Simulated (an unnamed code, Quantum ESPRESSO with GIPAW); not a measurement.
# Solid-state NMR of Be(OH)2 (Behoite) by GIPAW, part 2 of 2

The task is to compute NMR shifts of Be(OH)2 (Behoite) site by site and to simulate its spectra.

Quantum ESPRESSO with GIPAW; PBEsol.

So far. Step 3 (Magnetic response): In this run the largest span is that of O(1) (site symmetry 1), with principal values 209.8, 234.8 and 244.0 ppm.

**4. Field gradients**

Level of this step: DFT, PBEsol, plane-wave PAW, default files, scalar-relativistic, field gradients (unnamed code).

2H, 17O and 9Be have a quadrupole moment, which couples to the field gradient and broadens the lines. The gradient is a property of the ground-state density and needs no response; it is taken from a second code that counts the whole PAW charge. C_Q = eQV_zz/h, with Q = 0.00285783 barn for 2H, -0.02558 barn for 17O, 0.05288 barn for 9Be.

This step: DFT, PBEsol, plane-wave PAW, default files (PAW set soft_2), scalar-relativistic, field gradients (unnamed code), on the same atoms.

Contents of input.yaml:

```yaml
crystal:
  lattice:
    - [4.5336, 0.0, 0.0]
    - [0.0, 4.6255, 0.0]
    - [0.0, 0.0, 7.0384]
  atoms:
    - { symbol: O, position: [0.8454921335, 0.8884202883, 0.7735711267] }
    - { symbol: O, position: [0.6545078665, 0.1115797117, 0.2735711267] }
    - { symbol: O, position: [0.3454921335, 0.6115797117, 0.2264288733] }
    - { symbol: O, position: [0.1545078665, 0.3884202883, 0.7264288733] }
    - { symbol: O, position: [0.8345426696, 0.61693819, 0.4405304869] }
    - { symbol: O, position: [0.6654573304, 0.38306181, 0.9405304869] }
    - { symbol: O, position: [0.3345426696, 0.88306181, 0.5594695131] }
    - { symbol: O, position: [0.1654573304, 0.11693819, 0.0594695131] }
    - { symbol: Be, position: [0.9536039066, 0.1883901254, 0.873951743] }
    - { symbol: Be, position: [0.5463960934, 0.8116098746, 0.373951743] }
    - { symbol: Be, position: [0.4536039066, 0.3116098746, 0.126048257] }
    - { symbol: Be, position: [0.0463960934, 0.6883901254, 0.626048257] }
    - { symbol: H, position: [0.6476237092, 0.9039678597, 0.7115973539] }
    - { symbol: H, position: [0.8523762908, 0.0960321403, 0.2115973539] }
    - { symbol: H, position: [0.1476237092, 0.5960321403, 0.2884026461] }
    - { symbol: H, position: [0.3523762908, 0.4039678597, 0.7884026461] }
    - { symbol: H, position: [0.7217823646, 0.5879356546, 0.9147913456] }
    - { symbol: H, position: [0.7782176354, 0.4120643454, 0.4147913456] }
    - { symbol: H, position: [0.2217823646, 0.9120643454, 0.0852086544] }
    - { symbol: H, position: [0.2782176354, 0.0879356546, 0.5852086544] }
kpoints:
  mp_grid: { grid: [4, 4, 3] }
scf:
  occupations: { method: fixed }
hamiltonian:
  xc: pbesol
  pseudopotentials: { kind: paw, frozen_core: stored }
output:
  forces: false
  stress: false
  efg:
    quadrupole_moments_barn: { O: -0.02558, Be: 0.05288, H: 0.00285783 }
```

Command:

```console
dft run input.yaml --threads 4 --pin off --max-ram 16384MiB --backend cpu --events-out ev --progress --plain --runs-dir out
```

The log of the run:

```text
[... set-up, SCF cycles and energies left out ...]
--- PAW observables at the nuclei: V_zz in 10²¹ V/m², potentials from the cell's mean, atoms counted from 1 ---
  atom   1  O  V_zz =    +9.401324   η = 0.5068   by run symmetry: allowed   C_q = -5.8149 MHz
  atom   2  O  V_zz =    +9.401324   η = 0.5068   by run symmetry: allowed   C_q = -5.8149 MHz
  atom   3  O  V_zz =    +9.401324   η = 0.5068   by run symmetry: allowed   C_q = -5.8149 MHz
  atom   4  O  V_zz =    +9.401324   η = 0.5068   by run symmetry: allowed   C_q = -5.8149 MHz
  atom   5  O  V_zz =    +9.578461   η = 0.5359   by run symmetry: allowed   C_q = -5.9245 MHz
  atom   6  O  V_zz =    +9.578461   η = 0.5359   by run symmetry: allowed   C_q = -5.9245 MHz
  atom   7  O  V_zz =    +9.578461   η = 0.5359   by run symmetry: allowed   C_q = -5.9245 MHz
  atom   8  O  V_zz =    +9.578461   η = 0.5359   by run symmetry: allowed   C_q = -5.9245 MHz
  atom   9  Be V_zz =    -0.067843   η = 0.8235   by run symmetry: allowed   C_q = -0.0867 MHz
  atom  10  Be V_zz =    -0.067843   η = 0.8235   by run symmetry: allowed   C_q = -0.0867 MHz
  atom  11  Be V_zz =    -0.067843   η = 0.8235   by run symmetry: allowed   C_q = -0.0867 MHz
  atom  12  Be V_zz =    -0.067843   η = 0.8235   by run symmetry: allowed   C_q = -0.0867 MHz
  atom  13  H  V_zz =    +3.029328   η = 0.0468   by run symmetry: allowed   C_q = +0.2093 MHz
  atom  14  H  V_zz =    +3.029328   η = 0.0468   by run symmetry: allowed   C_q = +0.2093 MHz
  atom  15  H  V_zz =    +3.029328   η = 0.0468   by run symmetry: allowed   C_q = +0.2093 MHz
  atom  16  H  V_zz =    +3.029328   η = 0.0468   by run symmetry: allowed   C_q = +0.2093 MHz
  atom  17  H  V_zz =    +3.112563   η = 0.0498   by run symmetry: allowed   C_q = +0.2151 MHz
  atom  18  H  V_zz =    +3.112563   η = 0.0498   by run symmetry: allowed   C_q = +0.2151 MHz
  atom  19  H  V_zz =    +3.112563   η = 0.0498   by run symmetry: allowed   C_q = +0.2151 MHz
  atom  20  H  V_zz =    +3.112563   η = 0.0498   by run symmetry: allowed   C_q = +0.2151 MHz
[the lines on potentials at the nuclei are left out]
```

Run time: 2.6 s. Hardware: 4 threads of Arm Neoverse V1, shared host; peak memory 0.45 GiB; 9.4 s of CPU time.

Among nuclei of half-integer spin the second-order effect is largest for 17O on O(2) (spin 5/2, C_Q -5.92 MHz): at 9.4 T it moves the centre of gravity of the MAS line by -78 ppm from δ_iso, and by a quarter of that at twice the field, by δ_Q = −(3/40)(C_Q/ν0)²(1 + η²/3)[I(I+1) − 3/4]/[I²(2I−1)²] × 10⁶ ppm with ν0 = 54.3 MHz.

**5. From shieldings to shifts**

Spectra are read against a reference compound, and shifts rise as shieldings fall. A slope other than one corrects for the functional's tendency to overstate or understate differences of shielding. For ¹H and ⁷Li, with little paramagnetic shielding, slope and scatter come mostly from geometry, vibration and the shape term.

Reference lines, from the same functional and files: 1H: δ = (29.71 − σ) / 1.204, zero at TMS, fitted to 11 measured values, from Ca(BH4)2, Ca(OH)2, CsH2PO4, LiBH4, LiH, MgH2, NaH, NaOH and NH4H2PO4, with a scatter of 0.61 ppm r.m.s., with σ taken with the shape term of a sphere (8.4 ppm here). Kinds of site that fitted badly were split off after the misses were seen, so the scatter is that of the points kept.

Covalently bonded atoms count as neighbours within 1.18 times the sum of their radii. Otherwise a cation's neighbours lie within 1.2 times its shortest bond (1.3 for large cations, each anion's radius taken off where they differ), and an anion's are the cations that count it.

| site | atom no. | atoms in cell | surroundings | bonds (Å) | δ_iso (ppm) | C_Q (MHz) | η_Q |
| --- | --- | --- | --- | --- | --- | --- | --- |
| O(1) | 1 | 4 | hydroxyl, 125°; 3 neighbours | 1.00 to 1.66 | - | -5.81 | 0.51 |
| O(2) | 5 | 4 | hydroxyl, 125°; 3 neighbours | 1.00 to 1.65 | - | -5.92 | 0.54 |
| Be | 9 | 4 | BeO4 | 1.63 to 1.66 | - | -0.09 | 0.82 |
| H(1) | 13 | 4 | bound to O, H bond to O at 1.78 Å | 1.000 | 5.23 | 0.209 | 0.05 |
| H(2) | 17 | 4 | bound to O, H bond to O at 1.80 Å | 0.998 | 5.05 | 0.215 | 0.05 |

The 2 O sites spread over 0.2 ppm in shielding, from O(2) (least shielded) to O(1). The 2 H sites spread over 0.22 ppm in shielding, from H(1) (least shielded) to H(2).

Simulated spectrum, 1H MAS at 30 kHz, 9.4 T (400.2 MHz), lines broadened by 0.5 ppm; rigid lattice, with dipolar and J couplings left out: a single narrow line at 5.14 ppm.

At this broadening the 2 sites give 1 resolved isotropic line.

Simulated spectrum: 17O fast MAS, 9.4 T (54.3 MHz), central transition to second order, lines broadened by 2.6 ppm; the axis counts ppm from the isotropic position of O(1), as −Δσ; rigid lattice, with dipolar and J couplings and satellite transitions left out.

offset (ppm), intensity and a bar:
```
     12.4       0.00 
      5.6       0.00 
     -1.1       0.01 
     -7.8       0.33 ##########
    -14.1       0.37 ###########
    -20.8       0.39 ############
    -27.5       0.42 #############
    -33.7       0.46 ##############
    -40.5       0.51 ###############
    -47.2       0.59 ##################
    -53.4       0.74 ######################
    -59.6       0.86 ##########################
    -60.1       0.85 ##########################
    -66.9       0.67 ####################
    -73.6       0.62 ##################
    -79.8       0.61 ##################
    -86.6       0.63 ###################
    -93.3       0.73 ######################
    -98.0       1.00 ##############################
    -99.5       0.91 ###########################
   -106.2       0.46 ##############
   -113.0       0.37 ###########
   -119.2       0.33 ##########
   -125.9       0.30 #########
   -132.7       0.27 ########
   -139.4       0.25 ########
   -145.6       0.16 #####
   -152.3       0.09 ###
   -159.1       0.08 ##
   -165.3       0.08 ##
   -172.0       0.08 ##
   -178.8       0.06 ##
   -185.0       0.03 #
   -191.7       0.00 
   -198.4       0.00 
   -204.7       0.00
```

Most prominent maxima (ppm: height): -59.6: 0.86, -98.0: 1.00.

**6. Summary of results**

```
1H shift                         : 5.23, 5.05 ppm
2H size of C_Q                   : 0.209, 0.215 MHz
17O shielding without shape term : 229.3, 229.5 ppm
17O size of C_Q                  : 5.92, 5.81 MHz
9Be shielding without shape term : 93.29 ppm
9Be size of C_Q                  : 0.09 MHz
```

What this shows: 1H has 2 sites, in the ratio 1:1: H(1) (bound to O, H bond to O at 1.78 Å) at a shift of 5.23 and H(2) (bound to O, H bond to O at 1.80 Å) at a shift of 5.05 ppm. The closest two lie 0.18 ppm apart, less than the scatter of the reference line; errors within one crystal cancel in part, but their order is not certain. No sound run at another cutoff or mesh is at hand, so convergence rests on the f-sum rule and on experience with these files. Hydrogen's values are less sure: spans of ¹H carry errors of some ppm on PAW files, the bulk susceptibility matters on its narrow scale, and it is treated as a fixed classical nucleus at 0 K. In PBE checks against another PAW code, field gradients made this way came out (cores as stored) 4 to 9 % larger on O (three silicas and corundum) and 6 % smaller on Al (corundum alone). This build of gipaw.x prints that it is not audited and that its numbers are no references by themselves. It also reports spline_ps as false although the input sets it; why was not traced. The field gradients use PAW files made for PBE.

[Banner, clock, file and message-heading lines were taken out of the pw.x and gipaw.x logs.]

[Logs are printed without paths, hosts, clocks, repeated set-up lines and the standing remarks that a program may print on its own settings, such as how far it seeks lower states.]

[Hosts, paths, dates, database ids (printed as entryN), source tags and the programs' standing remarks are cut or masked in the printed files.]

[Where no reference line passes its bar on scatter, no shift is given, so a measured shift of this compound may stand uncompared.]

[This study's Quantum ESPRESSO runs used a patched development version (8.0dev).]
